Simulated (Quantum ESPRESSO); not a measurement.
# NiPSe3: which magnetic order is lowest, part 2 of 2

Aim: find out which collinear order of NiPSe3 costs least.

Quantum ESPRESSO 7.5; LDA with U = 6 eV on Ni d (ortho-atomic projectors); plane waves with GBRV 1.5 LDA potentials, no spin-orbit coupling.

So far, absolute magnetization (μB): step 2 (start 1: ferro ++) 4.09.

### Step 3. Run 2, typed as antiferro +−

pw.in reads:

```
&CONTROL
  calculation = 'scf'
  prefix = 'pwscf'
  outdir = './tmp'
  pseudo_dir = './pseudo'
  disk_io = 'nowf'
/
&SYSTEM
  ibrav = 0
  nat = 10
  ntyp = 4
  ecutwfc = 40
  ecutrho = 280
  nbnd = 55
  occupations = 'smearing'
  smearing = 'fd'
  degauss = 0.00367493
  nspin = 2
  starting_magnetization(1) = 0.1111
  starting_magnetization(2) = -0.1111
  starting_magnetization(3) = 0
  starting_magnetization(4) = 0
/
&ELECTRONS
  conv_thr = 2d-08
  electron_maxstep = 150
  mixing_beta = 0.3
/
ATOMIC_SPECIES
Ni1    58.6934 ni_lda_v1.4.uspp.F.UPF
Ni2    58.6934 ni_lda_v1.4.uspp.F.UPF
P      30.9738 p_lda_v1.5.uspp.F.UPF
Se     78.9710 se_lda_v1.uspp.F.UPF
CELL_PARAMETERS angstrom
   3.0801810000   -5.3383960000    0.0000000000
   3.0801810000    5.3383960000    0.0000000000
  -2.0475230000    0.0000000000    6.6230390000
ATOMIC_POSITIONS crystal
Ni1     0.3333510000    0.6666490000    0.0000000000
Ni2     0.6666490000    0.3333510000    0.0000000000
P       0.9435870000    0.9435870000    0.8307960000
P       0.0564130000    0.0564130000    0.1692040000
Se      0.2815500000    0.2815500000    0.7688510000
Se      0.7184500000    0.7184500000    0.2311490000
Se      0.9227560000    0.5644540000    0.7689520000
Se      0.5644540000    0.9227560000    0.7689520000
Se      0.0772440000    0.4355460000    0.2310480000
Se      0.4355460000    0.0772440000    0.2310480000
K_POINTS automatic
4 4 4 0 0 0
HUBBARD {ortho-atomic}
U Ni1-3d 6.0000
U Ni2-3d 6.0000
```

Started as:

```console
> OMP_NUM_THREADS=1 mpirun -n 4 pw.x -nk 4 -in pw.in > pw.out
```

What it wrote:

```text
[banner, memory and clock lines left out]
Program PWSCF v.7.5 starts

     Message from routine setup:
     using ibrav=0 with symmetry is DISCOURAGED, use correct ibrav instead

     bravais-lattice index     =            0
     lattice parameter (alat)  =      11.6469  a.u.
     unit-cell volume          =    1469.8429 (a.u.)^3
     number of atoms/cell      =           10
     number of atomic types    =            4
     number of electrons       =        82.00
     number of Kohn-Sham states=           55
     kinetic-energy cutoff     =      40.0000  Ry
     charge density cutoff     =     280.0000  Ry
     scf convergence threshold =      2.0E-08
     mixing beta               =       0.3000
     number of iterations used =            8  plain     mixing
     Exchange-correlation= SLA  PZ   NOGX NOGC
                           (   1   1   0   0   0   0   0)
     Hubbard projectors: ortho-atomic
     Hubbard parameters of DFT+U (Dudarev formulation) in eV:
     U(Ni1-3d) =  6.0000
     U(Ni2-3d) =  6.0000

     Internal variables: lda_plus_u =T, lda_plus_u_kind = 0

     Internal variables: orbital_resolved =F, hub_pot_fix =F, apply_U = F

     celldm(1)=  11.646906  celldm(2)=   0.000000  celldm(3)=   0.000000
     celldm(4)=   0.000000  celldm(5)=   0.000000  celldm(6)=   0.000000

     crystal axes: (cart. coord. in units of alat)
               a(1) = (   0.499763  -0.866162   0.000000 )
               a(2) = (   0.499763   0.866162   0.000000 )
               a(3) = (  -0.332213   0.000000   1.074597 )

     reciprocal axes: (cart. coord. in units 2 pi/alat)
               b(1) = (  1.000473 -0.577259  0.309298 )
               b(2) = (  1.000473  0.577259  0.309298 )
               b(3) = ( -0.000000  0.000000  0.930581 )

     PseudoPot. # 1 for Ni read from file:
     ni_lda_v1.4.uspp.F.UPF
     Pseudo is Ultrasoft + core correction, Zval = 18.0

     PseudoPot. # 2 for Ni read from file:
     ni_lda_v1.4.uspp.F.UPF
     Pseudo is Ultrasoft + core correction, Zval = 18.0

     PseudoPot. # 3 for P  read from file:
     p_lda_v1.5.uspp.F.UPF
     Pseudo is Ultrasoft + core correction, Zval =  5.0

     PseudoPot. # 4 for Se read from file:
     se_lda_v1.uspp.F.UPF
     Pseudo is Ultrasoft + core correction, Zval =  6.0

     atomic species   valence    mass     pseudopotential
     Ni1              18.00    58.69340     Ni( 1.00)
     Ni2              18.00    58.69340     Ni( 1.00)
     P                 5.00    30.97380     P ( 1.00)
     Se                6.00    78.97100     Se( 1.00)

     Starting magnetic structure
     atomic species   magnetization
     Ni1             0.111
     Ni2            -0.111
     P               0.000
     Se              0.000

      2 Sym. Ops. (no inversion) found

   Cartesian axes

     site n.     atom                  positions (alat units)
         1        Ni1    tau(   1) = (   0.4997635   0.2886900   0.0000000  )
         2        Ni2    tau(   2) = (   0.4997635  -0.2886900   0.0000000  )
         3        P      tau(   3) = (   0.6671392  -0.0000000   0.8927709  )
         4        P      tau(   4) = (   0.0001745  -0.0000000   0.1818261  )
         5        Se     tau(   5) = (   0.0259943  -0.0000000   0.8262049  )
         6        Se     tau(   6) = (   0.6413194   0.0000000   0.2483920  )
         7        Se     tau(   7) = (   0.4877971  -0.3103475   0.8263135  )
         8        Se     tau(   8) = (   0.4877971   0.3103475   0.8263135  )
         9        Se     tau(   9) = (   0.1795165   0.3103475   0.2482835  )
        10        Se     tau(  10) = (   0.1795165  -0.3103475   0.2482835  )

     number of k points=    24  Fermi-Dirac smearing, width (Ry)=  0.0037
                       cart. coord. in units 2pi/alat
        k(    1) = (   0.0000000   0.0000000   0.0000000), wk =   0.0156250
        k(    2) = (   0.0000000   0.0000000   0.2326454), wk =   0.0312500
        k(    3) = (   0.0000000   0.0000000  -0.4652907), wk =   0.0156250
        k(    4) = (   0.2501183   0.1443148   0.0773245), wk =   0.0625000
        k(    5) = (   0.2501183   0.1443148   0.3099698), wk =   0.0625000
        [... 19 further k-points ...]

     Dense  grid:   116123 G-vectors     FFT dimensions: (  64,  64,  72)

     Smooth grid:    50317 G-vectors     FFT dimensions: (  48,  48,  54)

     Check: negative core charge=   -0.000002
     Generating pointlists ...
     new r_m :   0.1674 (alat units)  1.9496 (a.u.) for type    1
     new r_m :   0.1674 (alat units)  1.9496 (a.u.) for type    2
     new r_m :   0.1500 (alat units)  1.7471 (a.u.) for type    3
     new r_m :   0.1504 (alat units)  1.7512 (a.u.) for type    4

     Initial potential from superposition of free atoms

     starting charge      77.9994, renormalised to      82.0000

     STARTING HUBBARD OCCUPATIONS:

     =================== HUBBARD OCCUPATIONS ===================
     ------------------------ ATOM    1 ------------------------
     Tr[ns(  1)] (up, down, total) =   5.00000  3.00000  8.00000
     Atomic magnetic moment for atom   1 =   2.00000
     [... lines left out ...]
     ------------------------ ATOM    2 ------------------------
     Tr[ns(  2)] (up, down, total) =   3.00000  5.00000  8.00000
     Atomic magnetic moment for atom   2 =  -2.00000
     [... lines left out ...]
     Number of occupied Hubbard levels =   16.0000

     Atomic wfc used for Hubbard projectors are orthogonalized

     Starting wfcs are   58 randomized atomic wfcs

     Self-consistent Calculation

     iteration #  1     ecut=    40.00 Ry     beta= 0.30
     Davidson diagonalization with overlap
     ethr =  1.00E-02,  avg # of iterations =  3.9

     =================== HUBBARD OCCUPATIONS ===================
     ------------------------ ATOM    1 ------------------------
     Tr[ns(  1)] (up, down, total) =   4.35837  0.99764  5.35601
     Atomic magnetic moment for atom   1 =   3.36073
     [... lines left out ...]
     ------------------------ ATOM    2 ------------------------
     Tr[ns(  2)] (up, down, total) =   0.99743  4.35787  5.35529
     Atomic magnetic moment for atom   2 =  -3.36044
     [... lines left out ...]
     Number of occupied Hubbard levels =   10.7113

     total energy              =    -967.66684982 Ry
     estimated scf accuracy    <      25.82926022 Ry

     total magnetization       =    -0.00 Bohr mag/cell
     absolute magnetization    =     7.16 Bohr mag/cell

     iteration #  2     ecut=    40.00 Ry     beta= 0.30
     Davidson diagonalization with overlap
     ethr =  1.00E-02,  avg # of iterations =  3.0

     total energy              =    -974.74752798 Ry
     estimated scf accuracy    <      26.03957438 Ry

     total magnetization       =     0.00 Bohr mag/cell
     absolute magnetization    =     0.34 Bohr mag/cell

     [... further iterations left out ...]

     iteration # 19     ecut=    40.00 Ry     beta= 0.30
     Davidson diagonalization with overlap
     ethr =  1.27E-10,  avg # of iterations =  2.1

     total energy              =    -976.40067811 Ry
     estimated scf accuracy    <       0.00000004 Ry

     total magnetization       =     0.00 Bohr mag/cell
     absolute magnetization    =     3.31 Bohr mag/cell

     iteration # 20     ecut=    40.00 Ry     beta= 0.30
     Davidson diagonalization with overlap
     ethr =  5.42E-11,  avg # of iterations =  2.8

     Magnetic moment per site  (integrated on atomic sphere of radius R)
     atom   1 (R=0.167)  charge= 16.5980  magn=  1.3030
     atom   2 (R=0.167)  charge= 16.5980  magn= -1.3030
     atom   3 (R=0.150)  charge=  2.5260  magn=  0.0000
     atom   4 (R=0.150)  charge=  2.5260  magn=  0.0000
     atom   5 (R=0.150)  charge=  3.0034  magn=  0.0000
     atom   6 (R=0.150)  charge=  3.0034  magn=  0.0000
     atom   7 (R=0.150)  charge=  3.0024  magn=  0.0007
     atom   8 (R=0.150)  charge=  3.0024  magn= -0.0007
     atom   9 (R=0.150)  charge=  3.0024  magn= -0.0007
     atom  10 (R=0.150)  charge=  3.0024  magn=  0.0007

     End of self-consistent calculation

     =================== HUBBARD OCCUPATIONS ===================
     ------------------------ ATOM    1 ------------------------
     Tr[ns(  1)] (up, down, total) =   4.92123  3.63153  8.55276
     Atomic magnetic moment for atom   1 =   1.28970
     [... lines left out ...]
     ------------------------ ATOM    2 ------------------------
     Tr[ns(  2)] (up, down, total) =   3.63152  4.92123  8.55275
     Atomic magnetic moment for atom   2 =  -1.28971
     [... lines left out ...]
     Number of occupied Hubbard levels =   17.1055

     [... lines left out ...]
     the Fermi energy is     6.8253 ev

!    total energy              =    -976.40067816 Ry
     estimated scf accuracy    <       0.00000002 Ry
     smearing contrib. (-TS)   =      -0.00000040 Ry
     internal energy E=F+TS    =    -976.40067775 Ry

     The total energy is F=E-TS. E is the sum of the following terms:
     one-electron contribution =    -804.51437832 Ry
     hartree contribution      =     434.34241770 Ry
     xc contribution           =    -257.79386729 Ry
     ewald contribution        =    -348.70158704 Ry
     Hubbard energy            =       0.26673719 Ry

     total magnetization       =    -0.00 Bohr mag/cell
     absolute magnetization    =     3.31 Bohr mag/cell

     convergence has been achieved in  20 iterations
```

The job ended after 9.6 min (4 MPI ranks of Arm Neoverse N1, shared host; peak memory 1.2 GiB).

Spin moment in the atom's sphere by atom:

```csv
atom,spin moment in the atom's sphere (μB)
Ni1,1.30
Ni2,-1.30
P3,0.00
P4,0.00
Se5,0.00
Se6,0.00
Se7,0.00
Se8,0.00
Se9,0.00
Se10,0.00
```

Numbers from this step:

```
smearing term TS       : 5.50e-6 eV
magnetization          : 0 μB
absolute magnetization : 3.309 μB
final state            : antiferromagnetic
```

### Step 4. Ranking

An order is kept where moments of 0.15 μB or more survive with the typed signs; meshes match where a doubled cell samples the same k points as the first cell.

Orders:

```csv
start,final state,typed order kept,energy over the lowest (meV a seeded atom),largest site moment (μB),net moment (μB a cell of the first run),mesh matched,CPU time (s)
ferro ++,ferromagnetic,yes,58.34,1.353,3.997,yes,1528
antiferro +-,antiferromagnetic,yes,0,1.303,0,yes,1827
```

### Step 5. Occupations of the corrected shells in the lowest state

Occupations of the Hubbard shells:

```csv
block,type,shell,spin,electrons,occupation numbers
1,Ni1,3d,up,4.921,0.982 0.982 0.984 0.985 0.987
1,Ni1,3d,down,3.631,0.346 0.359 0.973 0.973 0.981
2,Ni2,3d,up,3.631,0.346 0.359 0.973 0.973 0.981
2,Ni2,3d,down,4.921,0.982 0.982 0.984 0.985 0.987
```

### Step 6. Outcome

| Quantity | Value |
| --- | --- |
| lowest state found | antiferromagnetic (from antiferro +-) |
| largest site moment | 1.30 μB |
| next state with moments | ferromagnetic, 58.3 meV a seeded atom higher |

**Reading.** This is the lowest of 2 collinear or spinless starts, no proof of the ground state.

[Logs and program files are shortened in this print: banners, set-up blocks, solver, clock and traceback lines can be left out without a mark of their own.]

[Logs are printed without paths, hosts, clocks, repeated set-up lines and the standing remarks that a program may print on its own settings, such as how far it seeks lower states.]

[Hosts, paths, dates, database ids (printed as entryN), source tags and the programs' standing remarks are cut or masked in the printed files.]

[Where a cell is said to come from a database of computed structures, the database is the Materials Project.]
